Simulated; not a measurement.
# NaCl: the band gap under zero-point and thermal motion

Aim: by how much do lattice vibrations shift the gap of NaCl at 0 K and on heating?

Program: an electronic-structure code. Level of theory: DFT PBE, scalar-relativistic, plane waves, PAW. Results are calculated unless marked as measured.

The database entry behind the starting cell differs from later determinations by our own check (an axis about 0.4 % short against later determinations), so it need not match the best structure at ambient conditions.

## (1) The structure

The structure is cubic, space group Fm-3m (No. 225). The conventional cell has a = 5.620 Å, b = 5.620 Å, c = 5.620 Å, α = 90.00°, β = 90.00°, γ = 90.00°. Nearest to Na lie 6 Cl at 2.81 Å. Cl has 6 Na at 2.81 Å nearest. Farther neighbours and most contacts between anions are not listed.

## (2) Run at the given cell

The cell keeps its given size, so that the results do not carry the functional's error in volume. Symmetry or small forces leave the ions in place.

Contents of input.yaml:

```yaml
crystal:
  lattice:
    - [0.0, 2.81, 2.81]
    - [2.81, 0.0, 2.81]
    - [2.81, 2.81, 0.0]
  atoms:
    - { symbol: Na, position: [0.0, 0.0, 0.0] }
    - { symbol: Cl, position: [0.5, 0.5, 0.5] }
kpoints:
  mp_grid: { grid: [8, 8, 8] }
hamiltonian:
  xc: pbe
scf:
  occupations: { method: gaussian, width: 0.02 }
output:
  forces: true
  stress: true
  eigenvalues: true
  populations: true
  write_density: true
  write_potential: true
  elf: true
  volumetric_format: npy
```

Launch:

```
> dft run input.yaml --threads 8 --pin off --max-ram 16384MiB --backend cpu --events-out ev --progress --plain --runs-dir out
```

Numbers of over 12 decimals in the logs are rounded to 6 here.

Log:

```text
Engine: dft, aarch64-unknown-linux-gnu
Pseudopotentials: kind: paw
Pseudopotential: Na, paw, valence charge 9, recommended cutoff 420 eV (normal), Na.paw
Pseudopotential: Cl, paw, valence charge 7, recommended cutoff 420 eV (normal), Cl.paw
Functional definition: PBE
  parameter kappa = 0.804
  parameter beta = 0.066725
  exchange = pbe_x(kappa = kappa, mu = beta*pi^2/3)
  correlation = pbe_c(beta = beta)
Crystal: 2 atoms, lattice volume = 44.376 Å³
Basis set: ecut = 420 eV, 893 PW (Γ), exchange–correlation on 54×54×54 points (8 copies of the dense FFT grid, shifted against one another)
Bands: 12, of which v1, the nominal top of the filled ones, is band 8 counted from 1 (7 counted from 0)
Symmetry: 48 space group operations
Space group: Fm-3m (ITA 225), of the structure as read, at distance tolerance 3.5e-5 Å
k-points: 29 of 512
Non-local potential: Na, projectors of the file, l = 0: 3, l = 1: 2, l = 2: 1
Non-local potential: Cl, projectors of the file, l = 0: 2, l = 1: 2, l = 2: 2
PAW form: soft (Blöchl's): semilocal exchange-correlation on the pseudo side does not see the compensation charge
PAW one-centre angular grid: Na, 110 points (default); XC on 64 Gauss nodes
PAW one-centre angular grid: Cl, 110 points (default); XC on 64 Gauss nodes
Initial density: superposition of atomic densities (neutral atoms: chi_scale 0, normalization atom), corrected by the library's trained network
Initial wavefunctions: pseudopotential atomic-orbital guess
Functional: x = pbe(κ = 0.804, μ = 0.219515), c = pbe(β = 0.066725)
SCF iter   1: F=—  HF=-2569.549421 eV  |F-HF|=—  |Δ(HF+E_count)|=         —  Δρ=9.60e-4  dr2=5.72e-4  ethr=1.77e-3  ⟨swp⟩=6.0  Hψ=2055  notcnv=0
preconditioner: auto → none  [insulator: Δε(μ)=5.147 eV  Ē_g=20.968 eV  σ=0.020 eV  W_gap=1.00  n_scr=14 (ndim 8)  ℏωp=20.9 eV  f_vac=0.032  D(μ)=0.00/eV (n_scr^D=0)  ε∞_Penn≈2.0]
SCF iter   2: F=—  HF=-2569.549536 eV  |F-HF|=—  |Δ(HF+E_count)|=   1.15e-4  Δρ=1.08e-3  dr2=7.82e-4  ethr=3.57e-6  ⟨swp⟩=2.0  Hψ=846  notcnv=0
SCF iter   3: F=—  HF=-2569.549326 eV  |F-HF|=—  |Δ(HF+E_count)|=   2.10e-4  Δρ=5.36e-4  dr2=2.01e-4  ethr=3.57e-6  ⟨swp⟩=2.0  Hψ=403  notcnv=0
SCF iter   4: F=—  HF=-2569.549266 eV  |F-HF|=—  |Δ(HF+E_count)|=   6.04e-5  Δρ=2.03e-4  dr2=2.95e-5  ethr=1.26e-6  ⟨swp⟩=2.2  Hψ=410  notcnv=0
SCF iter   5: F=—  HF=-2569.549294 eV  |F-HF|=—  |Δ(HF+E_count)|=   2.87e-5  Δρ=5.04e-5  dr2=1.78e-6  ethr=1.84e-7  ⟨swp⟩=2.0  Hψ=441  notcnv=0
SCF iter   6: F=—  HF=-2569.549294 eV  |F-HF|=—  |Δ(HF+E_count)|=   4.53e-7  Δρ=2.04e-5  dr2=2.91e-7  ethr=1.12e-8  ⟨swp⟩=2.2  Hψ=424  notcnv=0
SCF iter   7: F=-2569.549294 eV  HF=-2569.549294 eV  |F-HF|=3.30e-8  |Δ(HF+E_count)|=   8.12e-8  Δρ=8.05e-6  dr2=4.53e-8  ethr=6.25e-10  ⟨swp⟩=8.2  Hψ=1759  notcnv=0
SCF 1 converged in 7 iterations: F = -2569.549294 eV  dr2 = 4.53e-8
  greatest PAW one-centre occupation: 0.999 electrons in one spin orbital (limit 2), on the Na atom at site 0 (counted from 0), in its partial waves of l = 0
SCF converged after 7 iterations
Free energy (F): -2569.549294 eV
Harris-Foulkes:  -2569.549294 eV  (|F-HF|=3.30e-8)
Internal energy: -2569.549294 eV  (E = F + TS)
E sigma→0 (E₀):  -2569.549294 eV
Fermi energy:    3.760994 eV
--- Per-component energies (eV) ---
  E_band       = -233.297122
  E_kinetic    = 283.216219
  E_local      = -1524.496382  (includes V_loc(G=0)·N_el)
  E_nonlocal   = 143.599140
  E_hartree    = 537.302718
  E_xc         = -147.141044
  E_vxc        = -173.452336  (∫ρ·V_xc dr)
  E_paw        = -922.544856  (= ΣΔE_a)
  E_vpaw       = -36.772523  (= ΣTr[D̂ρ^β])
  E_aug_tail   = 0.000067  (compensation charges beyond the density's cutoff)
  E_ewald      = -939.485157
  E_smearing   = -0.000000  (= −TS)
  E_closure    = 0.000000  (closes the sum)
  Σ components = -2569.549294   (vs F -2569.549294, Δ=0.00e0)
--- Forces (eV/Å), atoms counted from 1 ---
  atom   1  Na    -0.00000000     0.00000000     0.00000000
  atom   2  Cl     0.00000000    -0.00000000    -0.00000000
  max |Σ_I F_I| component: 5.77e-30 eV/Å
--- Stress (GPa, compression-positive) ---
        1.044113       0.000000       0.000000
       -0.000000       1.044113      -0.000000
       -0.000000       0.000000       1.044113
  P = ⅓ Tr σ = 1.0441 GPa (10.441 kbar)
--- Band table (eV; the first three rows and the last of 29) ---
  k-point 0: bands = [... 4 lower, -11.4937, 1.1865, 1.1865, 1.1865, 6.3354, 12.2296, 12.2296, 12.2296]
  k-point 1: bands = [... 4 lower, -11.4457, 0.8126, 1.1450, 1.1450, 6.8351, 11.7129, 12.4212, 12.4212]
  k-point 2: bands = [... 4 lower, -11.3264, 0.0741, 1.0480, 1.0480, 7.8096, 11.1869, 12.5117, 12.5117]
  k-point 28: bands = [... 4 lower, -11.0830, -0.0193, -0.0193, 0.4215, 10.0275, 10.8855, 10.8855, 12.5501]
--- Löwdin populations: 2 sites ---
  site symbol       q [e]
     0     Na      8.3003
     1     Cl      7.6634
  spilling = 0.002270 (of n_electrons = 16.000000)
```

The job ended after 0.57 s (8 threads of Arm Neoverse N1, shared host; peak memory 0.38 GiB).

Reading the cycles: dr2 is the Hartree energy of the density residual (eV), the measure of convergence; HF is the Harris–Foulkes estimate of the energy, which meets the free energy F at convergence.

Numbers from this step:

```
free energy                         : -2569.5493 eV
pressure                            : 1.044 GPa
energy per atom                     : -1284.7746 eV
volume per atom                     : 22.19 Å³
VBM k                               : 0, 0, 0
CBM k                               : 0, 0, 0
gap on the ground-state mesh        : 5.149 eV
direct gap on the ground-state mesh : 5.149 eV
```

Electrostatic potential energy in the ac plane of the conventional cell at fractional y = 0.000, with atoms of Na and Cl within 0.2 Å of it. With pseudopotentials it is smooth inside the atoms' cores, unlike the true potential.

Values in eV, 16 rows by 16 columns, each cell a mean:
```
-55 -32  -3   4   5   0 -26 -46 -49 -38 -10   4   5   2 -14 -50
-19  -7   2   5   6   4  -8 -26 -30 -17   0   6   6   4  -2 -14
  1   3   5   6   7   7   4   0  -2   2   6   7   7   5   4   2
  5   5   6   7   7   7   6   5   5   6   7   7   7   7   6   5
  4   5   7   7   7   6   5   4   4   4   6   7   7   7   6   4
-13  -5   4   7   6   5   2  -3  -5   0   3   6   7   6   0 -10
-42 -29  -5   5   5   3  -7 -32 -40 -18   0   4   6   2 -17 -38
-53 -42 -13   4   5   1 -19 -55 -57 -40  -5   4   5  -2 -30 -49
-49 -38 -10   4   5   2 -14 -50 -55 -32  -3   4   5   0 -26 -46
-30 -17   0   6   6   4  -2 -14 -19  -7   2   5   6   4  -8 -26
 -2   2   6   7   7   5   4   2   1   3   5   6   7   7   4   0
  5   6   7   7   7   7   6   5   5   5   6   7   7   7   6   5
  4   4   6   7   7   7   6   4   4   5   7   7   7   6   5   4
 -5   0   3   6   7   6   0 -10 -13  -5   4   7   6   5   2  -3
-40 -18   0   4   6   2 -17 -38 -42 -29  -5   5   5   3  -7 -32
-57 -40  -5   4   5  -2 -30 -49 -53 -42 -13   4   5   1 -19 -55
```
Columns run along a (5.6 Å; values clipped at the 3rd and 97th percentile), rows up along c (5.6 Å), edges of the conventional cell, whose origin can differ from the input's. Atoms in or near the plane, at fractional coordinates: Na at (0.00, 0.00), Na at (0.50, 0.50), Cl at (0.50, 0.00), Cl at (0.00, 0.50).

ELF in the ac plane of the conventional cell at fractional y = 0.000, with atoms of Na and Cl within 0.2 Å of it. It is the smooth field of the valence electrons, not physical close to the nuclei.

Ten even steps from '_' (0.02) to '@' (0.86), each cell a mean:
```
++**::__**@@@@##**@@@@%%::__++++
++==____++%%@@@@@@@@@@##::__::++
..______::**%%@@@@@@%%==________
::::..____::++****++--..____::::
%%%%**::________________..==##%%
@@@@@@**..____::--::____--%%@@@@
%%@@@@%%::__==****++::__++@@@@@@
==%%@@%%::..++++--**--__**@@@@**
**@@@@%%::__++++++**::__**@@@@##
@@@@@@##::__::++++==____++%%@@@@
@@@@%%==________..______::**%%@@
**++--..____::::::::..____::++**
________..==##%%%%%%**::________
--::____--%%@@@@@@@@@@**..____::
**++::__++@@@@@@%%@@@@%%::__==**
--**--__**@@@@**==%%@@%%::..++++
```
Columns run along a (5.6 Å), rows up along c (5.6 Å), edges of the conventional cell, whose origin can differ from the input's. Atoms in or near the plane, at fractional coordinates: Na at (0.00, 0.00), Na at (0.50, 0.50), Cl at (0.50, 0.00), Cl at (0.00, 0.50).

Valence density in the ac plane of the conventional cell at fractional y = 0.000, with atoms of Na and Cl within 0.2 Å of it. It is the smooth field of the valence electrons, not physical close to the nuclei.

Ten steps, logarithmic in the rise over the least value, from '0' (0 e/Å³) to '9' (17 e/Å³), each cell a mean:
```
9720134445420058
5300023444310015
1000012332100000
0000000111000000
2110000000000012
4321000221000134
4431003775101245
2442015997201344
4542005897201344
4431001553000234
3210000010000123
1100000000000001
0000001221100000
2100013443210002
7510124544310037
9720134424420159
```
Columns run along a (5.6 Å), rows up along c (5.6 Å), edges of the conventional cell, whose origin can differ from the input's. Atoms in or near the plane, at fractional coordinates: Na at (0.00, 0.00), Na at (0.50, 0.50), Cl at (0.50, 0.00), Cl at (0.00, 0.50).

## (3) Effective masses

The curvature is taken from levels at small steps around each extremum, in 13 directions and at two step lengths.

input.yaml, the sections that differ from step 2:

```yaml
scf:
  occupations: { method: gaussian, width: 0.01 }
  n_extra_bands: 8
output:
  eigenvalues: true
  eigenstates:
    kpoints:
      - [0.0, 0.0, 0.0]
      - [0.0, 0.003577803, 0.003577803]
      - [0.003577803, 0.0, 0.003577803]
      - [0.003577803, 0.003577803, 0.0]
      - [0.002529889, 0.002529889, 0.005059778]
      - [-0.002529889, 0.002529889, 0.0]
      - [0.002529889, 0.005059778, 0.002529889]
      - [-0.002529889, 0.0, 0.002529889]
      [... 98 more points cut here ...]
checkpoint:
  read: start.run
  write: ck
  compress: false
  write_wavefunctions: false
  write_every: 100000
# crystal, kpoints, hamiltonian: as in step 2
```

Log:

```text
Warning: checkpoint.read: basis.xc_grid differs: saved 2, current 1 (points along each axis for each point of the dense box; where the key is left out runs that use forces, runs that use the stress, dielectric runs by a finite field, finite-displacement phonons, runs of phonons.displacement_patterns under a GGA or a meta-GGA, phonons by method: dfpt, dielectric runs by the response, runs on support functions, runs on [...]
[...]
Crystal: 2 atoms, lattice volume = 44.376 Å³
Basis set: ecut = 420 eV, 893 PW (Γ)
Bands: 16, of which v1, the nominal top of the filled ones, is band 8 counted from 1 (7 counted from 0)
Symmetry: 48 space group operations
[...]
k-points: 29 of 512
[...]
iter 1 solved again at ethr=3.34e-6 eV; its pass at ethr=3.10e-3 eV (dr2=5.35e-4 eV) is discarded
SCF iter   1: F=—  HF=-2569.549269 eV  |F-HF|=—  |Δ(HF+E_count)|=         —  Δρ=7.49e-6  dr2=1.62e-8  ethr=3.34e-6  ⟨swp⟩=3.5  Hψ=3757  notcnv=0
eigensolver tolerance schedule: the retry pair's looser diagonalisation over-reported the residual by 32996.65 of it (diagonalisation noise at an unbounded share of the residual, at the tolerance the schedule requests for it); recorded, not acted on — ethr = c·dr2/N_el stays at c = 1.0e-1
[...]
SCF iter   2: F=—  HF=-2569.549272 eV  |F-HF|=—  |Δ(HF+E_count)|=   3.12e-6  Δρ=2.96e-6  dr2=4.62e-9  ethr=1.01e-10  ⟨swp⟩=4.3  Hψ=1529  notcnv=0
SCF iter   3: F=-2569.549272 eV  HF=-2569.549272 eV  |F-HF|=1.54e-10  |Δ(HF+E_count)|=   1.05e-9  Δρ=1.43e-6  dr2=7.83e-10  ethr=2.89e-11  ⟨swp⟩=1.0  Hψ=1160  notcnv=0
SCF 1 converged in 3 iterations: F = -2569.549272 eV  dr2 = 7.83e-10
[...]
NSCF: frozen V_eff on 106 k-points
SCF converged after 3 iterations
Free energy (F): -2569.549272 eV
[...]
Internal energy: -2569.549272 eV  (E = F + TS)
E sigma→0 (E₀):  -2569.549272 eV
Fermi energy:    3.760876 eV
[...]
--- Band table (eV; the first three rows and the last of 29) ---
  k-point 0: bands = [... 4 lower, -11.4939, 1.1864, 1.1864, 1.1864, 6.3353, 12.2295, 12.2295, 12.2295, ... 4 higher]
  k-point 1: bands = [... 4 lower, -11.4458, 0.8125, 1.1449, 1.1449, 6.8351, 11.7129, 12.4212, 12.4212, ... 4 higher]
  k-point 2: bands = [... 4 lower, -11.3266, 0.0740, 1.0479, 1.0479, 7.8095, 11.1868, 12.5118, 12.5118, ... 4 higher]
  k-point 28: bands = [... 4 lower, -11.0832, -0.0194, -0.0194, 0.4214, 10.0276, 10.8854, 10.8854, 12.5502, ... 4 higher]
```

The job ended after 0.98 s (8 threads; peak memory 0.36 GiB).

Numbers from this step:

```
gap                             : 5.149 eV
least direct gap at the extrema : 5.149 eV
```

Principal masses from central differences at 0.008 and 0.03 1/Å; none where several bands meet, where no mass tensor could be fitted or where the gap at the point is too small for a parabola. Band extrema:

```
      band  point  k1  k2  k3  valleys in the zone  degeneracy  E - E_VBM (eV)  direct gap there (eV)  m1 (m_e)  m2 (m_e)  m3 (m_e)  DOS mass of one valley (m_e)  conductivity mass (m_e)  non-parabolicity (1/eV)
conduction      Γ   0   0   0                    1           1           5.149                  5.149     0.398     0.398     0.398                         0.398                    0.398                        -
   valence      Γ   0   0   0                    1           3               0                  5.149         -         -         -                             -                        -                        -
```

Cartesian directions of the cell. Directional masses, by row:

| band | point | branch from the edge | offset from the edge (eV) | m along 100 (m_e) | m along 010 (m_e) | m along 001 (m_e) | m along 110 (m_e) | m along 101 (m_e) | m along 011 (m_e) | m along 111 (m_e) |
| --- | --- | --- | --- | --- | --- | --- | --- | --- | --- | --- |
| conduction | Γ | 1 | 0 | 0.398 | 0.398 | 0.398 | 0.398 | 0.398 | 0.398 | 0.398 |
| valence | Γ | 1 | 0 | 2.8 | 2.8 | 2.8 | 8.5 | 8.5 | 8.5 | 5.06 |
| valence | Γ | 2 | 0 | 2.8 | 2.8 | 2.8 | 2.79 | 2.79 | 2.79 | 5.06 |
| valence | Γ | 3 | 0 | 0.631 | 0.631 | 0.631 | 0.547 | 0.547 | 0.547 | 0.524 |

The band alignment (eV, zero at the valence-band maximum):

```
              energy (eV)
conduction Γ         5.15
   valence Γ         0.00
   valence Γ         0.00
   valence Γ         0.00
```

The refined gap is 5.149 eV, within a few meV of the value on the ground-state mesh. The valence top is threefold here, which spin–orbit coupling would split.

## (4) Zone-centre phonons and dielectric response

The response to fields and displacements at Γ gives ε∞, the Born charges and the optical modes.

input.yaml, the sections that differ from step 3:

```yaml
scf:
  occupations: { method: fixed }
output:
  eigenvalues: true
phonons:
  method: dfpt
  dielectric: true
  rigid_motions: translations
# crystal, kpoints, hamiltonian: as in step 3
# checkpoint: removed
```

Log:

```text
[...]
Crystal: 2 atoms, lattice volume = 44.376 Å³
Basis set: ecut = 420 eV, 893 PW (Γ), exchange–correlation on 54×54×54 points (8 copies of the dense FFT grid, shifted against one another)
Bands: 12, of which v1, the nominal top of the filled ones, is band 8 counted from 1 (7 counted from 0)
Symmetry: 48 space group operations
k-points: 59 of 512 (irreducible under 8 space group operations, time reversal used)
[...]
SCF iter   1: F=—  HF=-2569.549452 eV  |F-HF|=—  |Δ(HF+E_count)|=         —  Δρ=9.67e-4  dr2=5.80e-4  ethr=1.77e-3  ⟨swp⟩=5.0  Hψ=3602  notcnv=0  defer=102
[...]
SCF iter  10: F=-2569.549294 eV  HF=-2569.549294 eV  |F-HF|=4.55e-13  |Δ(HF+E_count)|=  5.91e-11  Δρ=1.49e-8  dr2=3.48e-14  ethr=1.00e-12  ⟨swp⟩=6.8  Hψ=3626  notcnv=0
SCF 1 converged in 10 iterations: F = -2569.549294 eV  dr2 = 3.48e-14
[...]
DFPT response loops at Γ: preconditioner auto → none (the input reference at scf.mixing.eps_inf says where Resta's filter doesn't serve); β = 0.50; Broyden in place of MSR1
SCF converged after 10 iterations
Free energy (F): -2569.549294 eV
[...]
Internal energy: -2569.549294 eV  (E = F + TS)
E sigma→0 (E₀):  -2569.549294 eV
Fermi energy:    1.186292 eV
[...]
--- Band table (eV; the first three rows and the last of 59) ---
  k-point 0: bands = [... 4 lower, -11.4940, 1.1863, 1.1863, 1.1863, 6.3353, 12.2295, 12.2295, 12.2295]
  k-point 1: bands = [... 4 lower, -11.4459, 0.8124, 1.1448, 1.1448, 6.8350, 11.7128, 12.4211, 12.4211]
  k-point 2: bands = [... 4 lower, -11.3267, 0.0739, 1.0478, 1.0478, 7.8095, 11.1868, 12.5116, 12.5116]
  k-point 58: bands = [... 4 lower, -11.0833, -0.0195, -0.0195, 0.4213, 10.0274, 10.8853, 10.8853, 12.5500]
--- Phonons (Γ-DFPT): 2 representative perturbations + reference, on 59 of 512 k-points (Σ response iterations 6) ---
  k mesh reduced under 8 symmetry operations, with k and −k counted as one. Each operation leaves every solved perturbation unchanged. A smaller set is not considered because the run solves the response to a homogeneous field
  ASR residual: 5.215e-5 → 0.000e0 eV/Å²; symmetrization residual: 3.011e-6 eV/Å²
  ASR residual per site (eV/Å²): 3.48e-5 5.22e-5
  Γ frequencies (cm⁻¹): 0.00 0.00 0.00 167.73 167.73 167.73
  ε∞ (high-frequency dielectric tensor):
        2.513319    -0.000000    -0.000000
        0.000000     2.513319    -0.000000
       -0.000000    -0.000000     2.513319
  ε⁰ (static dielectric tensor: ions relaxed, cell fixed):
        5.904759    -0.000000    -0.000000
        0.000000     5.904759    -0.000000
       -0.000000    -0.000000     5.904759
  ε⁰ − ε∞ (ionic part):
        3.391440    -0.000000     0.000000
       -0.000000     3.391440    -0.000000
        0.000000    -0.000000     3.391440
  softest optical mode at Γ: 167.73 cm⁻¹; the repairs (sum rule, projections) moved no ω² at Γ by more than (0.79 cm⁻¹)²
  Born effective charges Z* (e; rows j = field, columns β = displacement):
    site 0:
         1.09541   -0.00000    0.00000
         0.00000    1.09541    0.00000
         0.00000   -0.00000    1.09541
    site 1:
        -1.09541    0.00000    0.00000
         0.00000   -1.09541   -0.00000
         0.00000    0.00000   -1.09541
  Z* charge neutrality: 2.301e-5 e pre-enforcement
  k-mesh period / interband length: 31.8 Å / 1.28 Å = 24.82 at k = (0.0000, 0.0000, 0.0000), direct gap 5.149 eV — 14 or more, which is no proof of convergence
  optical modes at Γ without the LO–TO term, one row a degenerate level:
      ω (cm⁻¹)  modes    IR ((D/Å)²/amu)
        167.73      3             5.9552
  optical modes at Γ + LO–TO along q̂ = [1.0000, 0.0000, 0.0000]:
      ω (cm⁻¹)  modes    IR ((D/Å)²/amu)
        167.73      2             3.9701
        257.09      1             1.9851
  optical modes at Γ + LO–TO along q̂ = [0.0000, 1.0000, 0.0000]:
      ω (cm⁻¹)  modes    IR ((D/Å)²/amu)
        167.73      2             3.9701
        257.09      1             1.9851
  optical modes at Γ + LO–TO along q̂ = [0.0000, 0.0000, 1.0000]:
      ω (cm⁻¹)  modes    IR ((D/Å)²/amu)
        167.73      2             3.9701
        257.09      1             1.9851
```

Run time: 4.1 s. Hardware: 8 threads; peak memory 0.48 GiB; 27 s of CPU time.

This step gave:

```
Γ frequencies : 0, 0, 0, 167.7, 167.7, 167.7 cm⁻¹ (negative: imaginary), no LO-TO term
point group   : m-3m
```

ε∞:

```
2.51 0.00 0.00
0.00 2.51 0.00
0.00 0.00 2.51
```

ε₀ (ions relaxed, fixed cell):

```
5.90 0.00 0.00
0.00 5.90 0.00
0.00 0.00 5.90
```

Born charge (rows field, columns displacement) (e), principal values of the symmetric part by kind of site:

```
atom  atoms with these values    low  middle   high   mean
 Na1                        1   1.10    1.10   1.10   1.10
 Cl2                        1  -1.10   -1.10  -1.10  -1.10
```

In full for Cl2:

```
-1.10  0.00  0.00
 0.00 -1.10  0.00
 0.00  0.00 -1.10
```

Transverse modes. Infrared lines, with heights relative to the strongest:

| position (cm⁻¹) | label | IR intensity ((D/A)^2/amu), degenerate modes summed, relative |
| --- | --- | --- |
| 168 | T1u | 100 |

No LO-TO term; unit eigenvectors of the mass-weighted matrix. Modes at Γ, with each element's share of the kinetic energy:

```
mode  frequency (cm⁻¹)  symmetry  Na %  Cl %
   1               0.0       T1u    39    61
   2               0.0       T1u    39    61
   3               0.0       T1u    39    61
   4             167.7       T1u    61    39
   5             167.7       T1u    61    39
   6             167.7       T1u    61    39
```

Displacements in mode 4 (167.7 cm⁻¹), the largest set to 1:
```
Na1  0.00  0.00  1.00
Cl2  0.00  0.00 -0.65
```

The ions raise the dielectric constant from 2.51 to 5.90, as means over the axes. At Γ itself the modes leave out the LO-TO term; with it the longitudinal polar modes lie above their transverse partners.

[end of part 1 of 5]

[Launcher and loader lines and one remark on files are left out of these logs.]

[Logs are printed without paths, hosts, clocks, repeated set-up lines and the standing remarks that a program may print on its own settings, such as how far it seeks lower states.]

[Hosts, paths, dates, database ids (printed as entryN), source tags and the programs' standing remarks are cut or masked in the printed files.]
